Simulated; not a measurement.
# Charge state 0 of As_F in LiF (Fm-3m), part 2 of 2

How does the lattice of LiF (Fm-3m) respond to As_F at charge 0, and which states lie at the filling edge? The model is a cell of 54 host atoms with 1 F taken out and 1 As put in.

Plane-wave PAW DFT, PBEsol; relaxation and single points of a defect supercell.

So far: Set-up; Relaxation, PBEsol.

## (3) Levels and charges at this geometry

Level of this step: plane-wave PAW DFT, PBEsol; single point of a neutral defect supercell on the structure relaxed with PBEsol; PAW set soft_1.

The relaxed structure is kept and the sampling changed to a 2×2×2 shifted mesh. This run also reports how far each state near the gap is spread, and the spin density at the nuclei.

The sampling is now a 2×2×2 shifted mesh.

q0_M2.point/input.yaml

```yaml
crystal:
  checkpoint: "../q0_M2.relax.run"
  host: checkpoint
basis:
  ecutwfc: 420
  xc_grid: 2
hamiltonian:
  xc: pbesol
  pseudopotentials: { kind: paw, paw: { folder: soft_1 }, xc_functional: pbe }
kpoints:
  mp_grid: { grid: [2, 2, 2], shift: [0.5, 0.5, 0.5] }
magnetization:
  spin_polarized: true
  initial_magnetization: 2
  spin_locking: { lock_magnetization: hard }
scf:
  occupations: { method: fermi_dirac, width: 0.01 }
  max_iter: 60
output:
  forces: true
  eigenvalues: true
  charged_corrections:
    epsilon: 2.09
    static_epsilon: 9.46
    defect_position: [0.5, 0.5, 0.5]
  eigenstates: { localisation: true }
  populations: true
  efg: {}
  band_densities: [{ bands: [v1, v1] }, { bands: [c1, c1] }]
  write_density: true
  write_potential: true
  volumetric_format: npy
  elf: true
checkpoint:
  read: "../q0_M2.relax.run"
  write: "../q0_M2.point.run"
  compress: false
  write_wavefunctions: false
  write_every: 100000
```

Started as:

```bash
dft run input.yaml --threads 4 --pin off --max-ram 7536MiB --backend cpu --events-out ev --progress --plain --runs-dir out
```

Numbers of over 12 decimals in the logs are rounded to 6 here.

Log:

```text
[...]
crystal.checkpoint: the structure is that of <dir>, a `relax` run, at its step 8: its result, under pbesol at a charge of 0 e; 54 atoms read, 0 with a starting moment; crystal.structure_sha256 for this input is
[...]
Crystal: 54 atoms, lattice volume = 434.138 Å³
Basis set: ecut = 420 eV, 8441 PW (Γ), exchange–correlation on 120×120×120 points (8 copies of the dense FFT grid, shifted against one another)
Bands: 194, of which v1, the nominal top of the filled ones, is band 139 counted from 1 (138 counted from 0)
Symmetry: 1 space group operations
[...]
k-points: 4 of 8 (time reversal used)
[...]
Stability of the state it starts from, as read at its close in the collinear treatment: not read negative (Ritz values of 1 − χ₀K, real part plus size of imaginary part, from 1.0 to 1.6, by its mixing steps under no symmetry); [...]
Starting moments: Σ|m| = 2 μB on 54 of 54 sites; this step starts from the density that it was given
[...]
iter 1 solved again at ethr=9.02e-7 eV; its pass at ethr=3.10e-3 eV (dr2=2.51e-3 eV) is discarded
[...]
SCF iter   7: F=-31181.189180 eV  HF=-31181.189180 eV  |F-HF|=5.75e-10  |Δ(HF+E_count)|=   8.60e-9  Δρ=5.36e-7 (↑5.36e-7 ↓3.87e-7)  dr2=2.78e-9  dr2_m=1.61e-10  M=2.000 μB ∫|m|=2.060 μB  ethr=8.96e-12  ⟨swp⟩=6.4  Hψ=6417  notcnv=0
SCF 1 converged in 7 iterations: F = -31181.189180 eV  dr2 = 2.78e-9
[...]
SCF converged after 7 iterations
[...]
Magnetization: 2.0000 μB (140.0000 up, 138.0000 down)
Absolute magnetization: 2.0537 μB (∫|ρ↑−ρ↓|, with the PAW one-centre terms)
[...]
Per-site moments (μB) at R_I (Å): [(2.9217944326629552e-5, 0.802830), (0.000504749, 0.820413), (0.000637676, 0.804472), [... 51 left out ...]
Free energy (F): -31181.189180 eV
[...]
Internal energy: -31181.189180 eV  (E = F + TS)
E sigma→0 (E₀):  -31181.189180 eV
Fermi energy:    6.362333 (↑ 8.274755, ↓ 6.362333) eV
[...]
--- Forces (eV/Å), atoms counted from 1 ---
  atom   1  Li     0.00041233     0.00088022     0.00152240
  atom   2  F     -0.00256001     0.00047758     0.00024198
  [... 9 atoms left out ...]
  atom  12  F     -0.01318023    -0.00005745     0.01346593
  [... 3 atoms left out ...]
  atom  16  F     -0.01497364     0.01277622     0.00101275
  [... 11 atoms left out ...]
  atom  28  As     0.00214261    -0.00293352    -0.00316373
  atom  29  Li     0.00520041     0.00547763    -0.00590474
  [... 2 atoms left out ...]
  atom  32  F     -0.00096359     0.01450609    -0.01698358
  atom  33  Li     0.00739972     0.00015826     0.01046796
  [... 1 atom left out ...]
  atom  35  Li     0.00225259    -0.00422296    -0.00392989
  [... 9 atoms left out ...]
  atom  45  Li    -0.00179096     0.00716966     0.01130858
  [... 1 atom left out ...]
  atom  47  Li    -0.00811578    -0.00037004    -0.00724588
  [... 3 atoms left out ...]
  atom  51  Li    -0.00537548    -0.00211725     0.00200742
  [... 3 atoms left out ...]
  max |Σ_I F_I| component: 2.53e-7 eV/Å
--- PAW observables at the nuclei: V_zz in 10²¹ V/m², potentials from the cell's mean, atoms counted from 1 ---
  [... 22 lines on atoms farther from the defect left out ...]
  atom  12  F  V_zz =    +0.836197   η = 0.4441   by run symmetry: allowed
            electrostatic potential = -735.285505 V   contact ρ = 3115.373160 e/Å³   contact ρ_s (e/Å³): all electrons +0.424055, valence +0.503367
  [... 6 lines on atoms farther from the defect left out ...]
  atom  16  F  V_zz =    +0.831629   η = 0.4468   by run symmetry: allowed
[...]
atom  28  As V_zz =   -56.577653   η = 0.0005   by run symmetry: allowed
[...]
atom  29  Li V_zz =    -0.141513   η = 0.1840   by run symmetry: allowed
[...]
atom  32  F  V_zz =    +0.828180   η = 0.4401   by run symmetry: allowed
[...]
atom  33  Li V_zz =    -0.141918   η = 0.2092   by run symmetry: allowed
[...]
atom  35  Li V_zz =    -0.140663   η = 0.1844   by run symmetry: allowed
[...]
atom  45  Li V_zz =    -0.141446   η = 0.2023   by run symmetry: allowed
[...]
atom  47  Li V_zz =    -0.141099   η = 0.2044   by run symmetry: allowed
[...]
atom  51  Li V_zz =    -0.139461   η = 0.1757   by run symmetry: allowed
[...]
--- Band table (eV; the first three rows and the last of 8) ---
[...]
[... further k-points left out ...]
--- Löwdin populations: 54 sites ---
  site symbol       q [e]    m [muB]
     0     Li      2.2191     0.0003
     1      F      7.7191     0.0007
  [... 9 atoms left out ...]
    11      F      7.7054     0.0294
  [... 3 atoms left out ...]
    15      F      7.7053     0.0295
  [... 11 atoms left out ...]
    27     As     15.6880     1.6784
    28     Li      2.2415     0.0101
  [... 2 atoms left out ...]
    31      F      7.7053     0.0295
    32     Li      2.2415     0.0101
  [... 1 atom left out ...]
    34     Li      2.2415     0.0101
  [... 9 atoms left out ...]
    44     Li      2.2415     0.0101
  [... 1 atom left out ...]
    46     Li      2.2415     0.0101
  [... 3 atoms left out ...]
    50     Li      2.2415     0.0101
  [... 3 atoms left out ...]
  spilling = 0.005827 (of n_electrons = 278.000000)
--- Band densities, each state counted as filled ---
  window                                       electrons  max residual (eV)  cut levels
  bands: [v1, v1]                    1.000000 + 1.000000             9.2e-5           2
  bands: [c1, c1]                    1.000000 + 1.000000             9.0e-5           1
```

Wall time 55 s (4 threads of Arm Neoverse V2, shared host); peak memory 2 GiB.

In the SCF lines HF is the Harris–Foulkes energy and dr2 the Hartree energy of the density residual, in eV; the loop may stop once dr2 is under the threshold and the program's other checks hold. Hψ counts applications of the Hamiltonian.

Under PBEsol at a 2×2×2 shifted mesh the largest force component on this structure is 0.02 eV/Å.

States next to the filling edge at the first k-point, on the run's own zero (eigenstates.tsv). The participation number counts the atoms that a state is spread over, of 54; bands count from 0.

| spin | band | energy (eV) | occupation | participation | largest share on | share |
| --- | --- | --- | --- | --- | --- | --- |
| down | 132 | 1.327 | 1.00 | 13.1 | F44 | 0.11 |
| down | 133 | 1.334 | 1.00 | 12.7 | F30 | 0.14 |
| down | 134 | 1.336 | 1.00 | 12.7 | F34 | 0.15 |
| down | 135 | 1.359 | 1.00 | 10.7 | F2 | 0.14 |
| down | 136 | 1.361 | 1.00 | 10.5 | F40 | 0.14 |
| down | 137 | 6.135 | 1.00 | 3.5 | As28 | 0.51 |
| down | 138 | 6.758 | 0.00 | 3.3 | As28 | 0.53 |
| down | 139 | 6.758 | 0.00 | 3.3 | As28 | 0.53 |
| down | 140 | 10.947 | 0.00 | 51.2 | F14 | 0.02 |
| down | 141 | 11.893 | 0.00 | 48.0 | F2 | 0.03 |
| down | 142 | 11.984 | 0.00 | 45.6 | Li27 | 0.03 |
| up | 134 | 1.320 | 1.00 | 14.4 | F54 | 0.11 |
| up | 135 | 1.326 | 1.00 | 23.7 | F8 | 0.06 |
| up | 136 | 1.327 | 1.00 | 20.1 | F34 | 0.09 |
| up | 137 | 5.311 | 1.00 | 3.3 | As28 | 0.53 |
| up | 138 | 5.312 | 1.00 | 3.3 | As28 | 0.53 |
| up | 139 | 5.596 | 1.00 | 3.5 | As28 | 0.52 |
| up | 140 | 10.933 | 0.00 | 51.4 | F14 | 0.02 |
| up | 141 | 11.829 | 0.00 | 45.4 | As28 | 0.03 |
| up | 142 | 11.964 | 0.00 | 45.1 | Li27 | 0.03 |
| up | 143 | 12.003 | 0.00 | 38.1 | As28 | 0.05 |
| up | 144 | 12.005 | 0.00 | 38.2 | As28 | 0.05 |

Under PBEsol at the first k-point of a 2×2×2 shifted mesh, the highest filled state is spin down, spread over 4 of 54 atoms, and the lowest empty one, 0.62 eV above it, is spin down, spread over 3 of 54 atoms.

Löwdin populations of the atoms near the centre, and their excess over far atoms of the same element, which can also hold differences between inequivalent host sites (the log counts sites from 0):

| atom | distance from the centre (Å) | electrons | excess |
| --- | --- | --- | --- |
| As28 | 0.01 | 15.688 | - |
| Li33 | 2.28 | 2.241 | 0.022 |
| Li29 | 2.29 | 2.242 | 0.022 |
| Li45 | 2.29 | 2.242 | 0.022 |
| Li51 | 2.29 | 2.242 | 0.022 |
| Li35 | 2.29 | 2.242 | 0.022 |
| Li47 | 2.30 | 2.242 | 0.022 |
| F16 | 2.88 | 7.705 | -0.014 |

The largest moments in the atoms' spheres: As28 0.63, F40 0.03, F44 0.03, F24 0.03, F16 0.03, F32 0.03 μB.

Contact couplings A = (2/3) μ0 ge μB gN μN ρs / (2S h), for each element's most abundant magnetic isotope:

| atom | isotope | distance from the centre (Å) | contact spin density (e/Å³) | A (MHz) |
| --- | --- | --- | --- | --- |
| F40 | 19F | 2.89 | 0.425 | 132.5 |
| F24 | 19F | 2.89 | 0.425 | 132.5 |
| F16 | 19F | 2.88 | 0.425 | 132.4 |
| F44 | 19F | 2.89 | 0.425 | 132.3 |
| F32 | 19F | 2.88 | 0.424 | 132.2 |
| F12 | 19F | 2.89 | 0.424 | 132.2 |
| As28 | 75As | 0.01 | -1.66 | -94.6 |
| F46 | 19F | 2.96 | 0.0658 | 20.5 |
| F26 | 19F | 2.95 | 0.0657 | 20.5 |
| F30 | 19F | 2.97 | 0.0654 | 20.4 |

Spin density in the ac plane at fractional y = 0.500, through the centre, with atoms of F and As within 0.45 Å of it.

Ten even steps from '0' (-0.05 e/Å³) to '9' (0.22 e/Å³), each cell a mean:
```
111111111111111111111111
112211111111111111111111
112311111111211111111111
112342111112211111111111
111264111112211111111111
111122112211111111111111
111111122322111111111111
111111234543211111111111
111111235875321111111111
111111236996321111111111
111121124773222211111111
111221123441023321122211
111222112222136532122111
111111111122479742111111
111111111112479853211111
111111111112346542211111
111111111111223332111111
111111111111112221111111
111111111112111111242111
111111111112221111264111
111111111112211111123321
111111111111111111112221
111111111111111111111111
111111111111111111111111
```
Columns run along a (8.5 Å), rows up along c (8.5 Å). Atoms in or near the plane, at fractional coordinates: F at (0.17, 0.17), F at (0.15, 0.50), F at (0.16, 0.84), F at (0.50, 0.15), As at (0.50, 0.50), F at (0.50, 0.85), F at (0.84, 0.16), F at (0.85, 0.50), F at (0.84, 0.84).

Valence density in the ac plane at fractional y = 0.500, through the centre, with atoms of F and As within 0.45 Å of it. It is the smooth field of the valence electrons, not physical close to the nuclei.

Ten steps, logarithmic in the rise over the least value, from '_' (0 e/Å³) to '@' (30 e/Å³), each cell a mean:
```
__......__________........__________....________
__::--==::..______..--==--..______..----::..____
__::++****--..____..==##**==..____::==****--..__
__..++####++::____..==####**--____..==####**::__
____::++##**--______..==****--..____::++##**--..
______::====::..______..----::..______::====--..
________......__________......__________..::..__
________________________________________________
____..____________........__________....________
__::----..______..::------....____..::----..____
__--++**++::____..::++%%##==..____..--****==..__
__::++####==..__..::++@@@@##--..__..--**##**--..
__..==**##++::____..--##@@%%--..____..==##**==..
____..--++==::______..--++++--..______::====--..
________..::..________..::::::..________........
________________________......__________________
____....____________________________..__________
__..----::________..::::..________..::--::..____
__::==**++--______::==++==::______..==**++--..__
__..==####++::____..++####++..____..==####**::__
____--++##**--..____--**##**--______::++##**==..
____..::====--..____..==++++--..______::++++--..
________..::..________..::--::__________..::::..
________________________________________________
```
Columns run along a (8.5 Å), rows up along c (8.5 Å). Atoms in or near the plane, at fractional coordinates: F at (0.17, 0.17), F at (0.15, 0.50), F at (0.16, 0.84), F at (0.50, 0.15), As at (0.50, 0.50), F at (0.50, 0.85), F at (0.84, 0.16), F at (0.85, 0.50), F at (0.84, 0.84).

Electrostatic potential energy in the ac plane at fractional y = 0.500, through the centre, with atoms of F and As within 0.45 Å of it. With pseudopotentials it is smooth inside the atoms' cores, unlike the true potential.

Values in eV, 13 rows by 16 columns, each cell a mean:
```
  8   3   2   7   7   8   6  -3   4   8   8   8   3   5   7   7
  8 -14 -34 -15   7   8   2 -31 -31  -1   8   7 -21 -31  -6   8
  8   3 -23 -29   2   8   8  -7 -28 -11   7   8  -3 -31 -24   6
  7   7   7   5   8   8   8   8   8   7   8   7   7   6   4   8
  8   7   8   8   8   6   0  -1   5   8   8   8   7   7   8   8
  7 -13 -19   2   8   5  -9   1  -2   1   8   8 -10 -21  -2   8
  8 -10 -37 -26   6   8  -3   4   9  -4   3   8  -4 -36 -30   3
  8   7  -3  -8   6   8   7  -1  -3  -8   0   8   8   0  -8   5
  8   8   8   8   7   8   8   8   6   3   6   8   8   8   7   8
  8   0  -6   5   7   7   6  -1   6   8   8   8  -1  -2   7   7
  8  -9 -37 -26   5   8   1 -32 -30   1   8   8 -17 -37 -16   7
  8   6 -11 -23   1   8   7 -10 -29 -10   7   7   4 -19 -22   5
  8   7   8   7   8   8   8   8   6   6   8   7   7   7   7   8
```
Columns run along a (8.5 Å; values clipped at the 3rd and 97th percentile), rows up along c (8.5 Å). Atoms in or near the plane, at fractional coordinates: F at (0.17, 0.17), F at (0.15, 0.50), F at (0.16, 0.84), F at (0.50, 0.15), As at (0.50, 0.50), F at (0.50, 0.85), F at (0.84, 0.16), F at (0.85, 0.50), F at (0.84, 0.84).

From the caveats of place-levels on the PBEsol run of this state at a 2×2×2 shifted mesh, each cut to its opening words:

- charge 0 (2 μB): its alignment with the host at atomic sites is doubtful: the cell is too small to show whether the defect's potential has decayed: take a larger one

## (4) Results

* charge: 0
* total moment: 2.00 μB, locked in the input
* energy gained in the first finished relaxation of this state as set up: 3.30 eV, from the randomly displaced start
* largest displacement from the ideal sites: 0.31 Å
* neighbours of As28: Li 2.29, Li 2.29, Li 2.29, Li 2.29, Li 2.29, Li 2.29 Å
* move of As28 off its site: 0.00 Å
* highest filled state at the first k-point: spin down, spread over 4 of 54 atoms
* lowest empty state at the first k-point: 0.62 eV above it, spin down, spread over 3 of 54 atoms
* largest contact hyperfine coupling: 133 MHz (19F, F40)

What this shows: At charge 0 the cell relaxes by 3.30 eV from its start (a figure that depends in part on that start) in its first finished relaxation; after the last one (PBEsol) atoms stand up to 0.31 Å from the ideal sites; at the first k-point the highest filled state is spread over 4 of 54 atoms and the lowest empty one lies 0.62 eV above it. place-levels (PBEsol) holds charge 0 at 2 μB (lowest) and 0 μB (0.58 eV over the lowest), and puts (+1/0) at 4.25 eV and (0/−1) at 5.60 eV above the valence top, with a gap of 9.06 eV. The energy fell by 3.296 eV from the randomly displaced start; against the sites as typed, Li47 ends farthest off, by 0.31 Å, once the mean shift is taken out. Limits: the images are only 8.5 Å apart; PBEsol makes the gap too small and tends to spread out bound carriers.

[Logs are printed without paths, hosts, clocks, repeated set-up lines and the standing remarks that a program may print on its own settings, such as how far it seeks lower states.]

[Hosts, paths, dates, database ids (printed as entryN), source tags and the programs' standing remarks are cut or masked in the printed files.]

[A defect's name tells the site on which it was built; relaxed atoms can leave that site.]

[For some hosts the program warned that the k-mesh of the response run may be too coarse for force constants and the static dielectric constant; such warnings are not shown here.]
